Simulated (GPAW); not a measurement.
Planning a run of GPAW 26.7.0 on PbO (P4/nmm). The input:

```python
import json
import numpy as np
from gpaw.mpi import world
from gpaw.response.g0w0 import G0W0

gw = G0W0('full.gpw',
    filename='gw',
    kpts=[0, 15],
    bands=(18, 22),
    ecut=125,
    nbands=252,
    integrate_gamma='WS',
    ppa=True)
gw.calculate()
res = {mode: {k: v for k, v in r.items() if k != 'sigma_eskwn'}
       for mode, r in gw.all_results.items()}

if world.rank == 0:
    with open('result.json', 'w') as f:
        json.dump(res, f, default=lambda x: x.tolist())
```

The database entry behind the starting cell differs from later determinations by our own check (c about 1 % long), so it need not match the best structure at ambient conditions.

```sh
mpirun -n 8 gpaw python run.py
```

The stored states that it reads are on a 4×4×4 mesh. Symmetry: P4/nmm, No. 129, tetragonal system. Conventional cell: a = 3.960 Å, b = 3.960 Å, c = 5.070 Å, α = 90.00°, β = 90.00°, γ = 90.00°. Nearest to Pb lie 4 O at 2.32 Å. Nearest to O lie 4 Pb at 2.32 Å. Farther neighbours and most contacts between anions are not listed.

Q: How long will it take on 8 MPI ranks of Arm Neoverse V1, shared host, and how much memory?

It took 3.1 min; on shared hardware allow 94 s to 6.3 min. Peak host memory was 3.1 GiB.

The screening grows as filled bands × empty bands × pairs of k points, times the square of the screening basis for the matrix.

[Paths, hosts, dates, memory and timing lines, banners, echoed tables and standing remarks are left out of the program output.]

[Logs are printed without paths, hosts, clocks, repeated set-up lines and the standing remarks that a program may print on its own settings, such as how far it seeks lower states.]

[Runs of the session that timed out or met a known fault of the program may be left out.]

[Hosts, paths, dates, database ids (printed as entryN), source tags and the programs' standing remarks are cut or masked in the printed files.]
